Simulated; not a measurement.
**A Hubbard U under G0W0: TiO2 (Anatase)**

How do the start's gap and the G0W0 gap of TiO2 (Anatase) follow the U on Ti d?

Main program and level: unnamed code; G0W0 on a series of starts, plane waves, PAW.

**What was measured.**

- Gap 3.4 ± 0.1 eV: optical gap from Tauc plot; same value reported for all heat treatments; UV-Vis transmittance and reflectance, Tauc plot; film (30 nm polycrystalline film on fused silica, ALD at 150 C, crystallised by air anneal at 300-500 C) (“Optimization of Photogenerated Charge Carrier Lifetimes in ALD Grown TiO2 for Photonic Applications”, 2020, pmc:7466613).

- Gap 3.36 eV: optical bandgap, film annealed at 400 °C; spectroscopic ellipsometry; film (polycrystalline sol-gel film on Si(100), annealed 3 h at 400 °C) (“Photocatalytic Performance of Sol-Gel Prepared TiO2 Thin Films Annealed at Various Temperatures”, 2023, pmc:10419699).

- Gap 3.18 ± 0.03 eV: direct optical gap from Kubelka-Munk plot; UV-Vis diffuse reflectance; 300 K; powder (“Effect of Ethylene Glycol: Citric Acid Molar Ratio and pH on the Morphology, Vibrational, Optical and Electronic Properties of TiO2 and CuO Powders Synthesized by Pechini Method”, 2022, pmc:9369947).

- Gap 3.17 eV: gap from valence band edge and flat band potential; valence-band XPS and Mott-Schottky plots; film (“Enhancement of Titania Photoanode Performance by Sandwiching Copper between Two Titania Layers”, 2020, pmc:7579609).

- Gap 3.98 eV: direct quasiparticle gap around Gamma; experiment quoted from earlier work; bulk crystal (anatase, value from earlier experiment) (quoted in “Giant exciton Mott density in anatase TiO2”, 2020, arxiv:2007.10051).

This is a selection; 13 further reports are not listed.

This is a report of a sequence of runs, with most program output left out.

## 1. The starting structure

Symmetry: I4_1/amd, No. 141, tetragonal system. The conventional cell has a = 3.784 Å, b = 3.784 Å, c = 9.515 Å, α = 90.00°, β = 90.00°, γ = 90.00°. Nearest to Ti lie 6 O at 1.93 to 1.98 Å. O has 3 Ti at 1.93 to 1.98 Å nearest. Farther neighbours and most contacts between anions are not listed.

The cell and positions come from the Crystallography Open Database and are kept as given unless a step says otherwise. The default PAW set here is soft_2. Its files were made with PBE.

## 2. Start PBE

G0W0 replaces the xc potential by the self-energy, built once from these orbitals. Only a window of levels is corrected, while the sums run over the empty bands that the input names.

This step: G0W0 on PBE, plane waves, PAW.

The input, input.yaml:

```yaml
crystal:
  lattice:
    - [-1.8921, 1.8921, 4.7573]
    - [1.8921, -1.8921, 4.7573]
    - [1.8921, 1.8921, -4.7573]
  atoms:
    - { symbol: Ti, position: [0.0, 0.0, 0.0] }
    - { symbol: Ti, position: [0.75, 0.25, 0.5] }
    - { symbol: O, position: [0.2081, 0.2081, 0.0] }
    - { symbol: O, position: [0.9581, 0.4581, 0.5] }
    - { symbol: O, position: [0.5419, 0.0419, 0.5] }
    - { symbol: O, position: [0.7919, 0.7919, 0.0] }
kpoints:
  mp_grid: { grid: [6, 6, 6] }
hamiltonian:
  xc: pbe
scf:
  occupations: { method: fixed }
gw:
  n_empty_bands: 284
  ecut_chi: 150.0
  qp_bands: [v2, c2]
  qp_kpoints: band_edges
  screening: { model: contour_deformation }
```

The run is started by

```
$ dft run input.yaml --threads 3 --pin off --max-ram 64512MiB --backend cuda --events-out ev --progress --plain --runs-dir out --devices 1 --max-vram 24GiB  # rebuilt from the run's record
```

Elapsed: 62 s, on 1 × NVIDIA H100 80GB HBM3 (shared by 3 runs) with 3 threads of AMD EPYC 7R13 (Zen 3), shared host; peak memory 1.8 GiB.

This step gave:

- bands summed: 308
- RPA ε∞ on this mesh (eigenvalues): 6.010, 6.565, 6.565
- plane waves in the screening matrix: 293
- q-points in the mesh: 216
- G0W0 gap on the mesh: 3.621 eV
- k of the valence top: 0, 0, -0.5
- k of the conduction bottom: 0, 0, 0
- starting gap on the mesh: 2.167 eV
- Z at the valence top: 0.7077
- Z at the conduction bottom: 0.7302
- least direct G0W0 gap on the computed points: 3.954 eV

The gap on the mesh goes from 2.17 eV to 3.62 eV, a correction of +1.45 eV. Between the two edge states, bare exchange in place of the xc potential would open the gap by 12.59 eV, and correlation takes back 11.13 eV.

## 3. Start PBE+U(Ti-d,1)

A Hubbard term shifts the chosen shell in the start, and with it the screening and the orbitals.

This step: G0W0 on PBE+U, plane waves, PAW.

input.yaml, as its differences from that of step 2:

```diff
@@ -16,2 +16,3 @@
   xc: pbe
+  hubbard: { sites: [{ species: Ti, l: d, u_eff: 1.0 }] }
 scf:
```

Wall time 24 s (1 × NVIDIA H100 80GB HBM3 (shared by 3 runs) with 3 threads); peak memory 1.8 GiB.

Numbers from this step:

| Property | Result |
| --- | --- |
| bands summed | 308 |
| RPA ε∞ on this mesh (eigenvalues) | 5.832, 6.333, 6.333 |
| plane waves in the screening matrix | 293 |
| q-points in the mesh | 216 |
| G0W0 gap on the mesh | 3.582 eV |
| k of the valence top | 0, 0, -0.5 |
| k of the conduction bottom | 0, 0, 0 |
| starting gap on the mesh | 2.282 eV |
| Z at the valence top | 0.7104 |
| Z at the conduction bottom | 0.7306 |
| least direct G0W0 gap on the computed points | 3.918 eV |

Against the run with 6×6×6 mesh, 284 empty bands, screening to 150 eV on PBE, the gap moves by −0.04 eV, while the start moved by +0.11 eV.

## 4. Start PBE+U(Ti-d,3)

input.yaml, as its differences from that of step 3:

```diff
@@ -16,3 +16,3 @@
   xc: pbe
-  hubbard: { sites: [{ species: Ti, l: d, u_eff: 1.0 }] }
+  hubbard: { sites: [{ species: Ti, l: d, u_eff: 3.0 }] }
 scf:
```

The job ended after 23 s (1 × NVIDIA H100 80GB HBM3 (shared by 3 runs) with 3 threads; peak memory 1.7 GiB; 45 s of CPU time).

Numbers from this step:

- bands summed: 308
- RPA ε∞ on this mesh (eigenvalues): 5.487, 5.892, 5.892
- plane waves in the screening matrix: 293
- G0W0 gap on the mesh: 3.513 eV
- k of the valence top: 0, 0, -0.5
- k of the conduction bottom: 0, 0, 0
- starting gap on the mesh: 2.539 eV
- least direct G0W0 gap on the computed points: 3.853 eV

Against the run with 6×6×6 mesh, 284 empty bands, screening to 150 eV on PBE+U(Ti-d,1), the gap moves by −0.07 eV, while the start moved by +0.26 eV.

## 5. Start PBE+U(Ti-d,5)

input.yaml, as its differences from that of step 4:

```diff
@@ -16,3 +16,3 @@
   xc: pbe
-  hubbard: { sites: [{ species: Ti, l: d, u_eff: 3.0 }] }
+  hubbard: { sites: [{ species: Ti, l: d, u_eff: 5.0 }] }
 scf:
```

Run time: 24 s. Hardware: 1 × NVIDIA H100 80GB HBM3 (shared by 3 runs) with 3 threads; peak memory 1.7 GiB.

Numbers from this step:

```
bands summed                                 : 308
RPA ε∞ on this mesh (eigenvalues)            : 5.163, 5.484, 5.484
plane waves in the screening matrix          : 293
G0W0 gap on the mesh                         : 3.456 eV
k of the valence top                         : 0, 0, -0.5
k of the conduction bottom                   : 0, 0, 0
starting gap on the mesh                     : 2.840 eV
least direct G0W0 gap on the computed points : 3.800 eV
```

Against the run with 6×6×6 mesh, 284 empty bands, screening to 150 eV on PBE+U(Ti-d,3), the gap moves by −0.06 eV, while the start moved by +0.30 eV.

## 6. The series

All with 6×6×6 mesh, 284 empty bands, screening to 150 eV. Times are wall times on 1 × NVIDIA H100 80GB HBM3 (shared by 3 runs) with 3 threads of AMD EPYC 7R13 (Zen 3), shared host, good to a factor of about two.

```csv
U on Ti d (eV),starting gap (eV),G0W0 gap (eV),shift (eV),mean RPA ε∞,time
0,2.17,3.62,+1.45,6.38,62 s
1,2.28,3.58,+1.30,6.17,24 s
3,2.54,3.51,+0.97,5.76,23 s
5,2.84,3.46,+0.62,5.38,24 s
```

## 7. Results

```yaml
pbe: start 2.17 eV, G0W0 3.62 eV
pbe_u_ti_d_1: start 2.28 eV, G0W0 3.58 eV
pbe_u_ti_d_3: start 2.54 eV, G0W0 3.51 eV
pbe_u_ti_d_5: start 2.84 eV, G0W0 3.46 eV
known_limits: not at the basis limit
```

**Reading.** From 0 to 5 eV the starting gap changes by +0.67 eV and the G0W0 gap by −0.16 eV, while the mean ε∞ goes from 6.38 to 5.38. The correction stays positive over the whole series, so no start here reproduces itself. Against experiment, by G0W0@PBE: the gap of 3.62 eV lies +0.22 eV from the measured 3.4 ± 0.1 eV (optical, 2020); the gap of 3.62 eV lies +0.26 eV from the measured 3.36 eV (optical, 2023); the direct gap of 3.95 eV lies +0.77 eV from the measured 3.18 ± 0.03 eV (direct, 300 K, 2022); the gap of 3.62 eV lies +0.45 eV from the measured 3.17 eV (kind not stated, 2020); the direct gap of 3.95 eV lies −0.03 eV from the measured 3.98 eV (electronic, quoted 2020). An exciton line or allowed optical edge lies below the quasiparticle gap by the binding energy; a forbidden edge can push the onset above it. The fundamental gap at the top of the series is 3.46 eV. These are gaps on a coarse mesh. The calculation has static nuclei and no excitons; a measured gap holds zero-point and thermal motion, which mostly lowers it. Bands and cutoff are finite, so the gap is not at the basis limit. The miss can reach some tenths of an eV and take either sign; the mesh is an error of its own.

[Paths, hosts, dates, memory and timing lines, banners, echoed tables and standing remarks are left out of the program output.]

[Logs are printed without paths, hosts, clocks, repeated set-up lines and the standing remarks that a program may print on its own settings, such as how far it seeks lower states.]

[Runs of the session that timed out or met a known fault of the program may be left out.]

[Cells called generated may have been cut or substituted from an entry of the Crystallography Open Database or the Materials Project.]

[Hosts, paths, dates, database ids (printed as entryN), source tags and the programs' standing remarks are cut or masked in the printed files.]
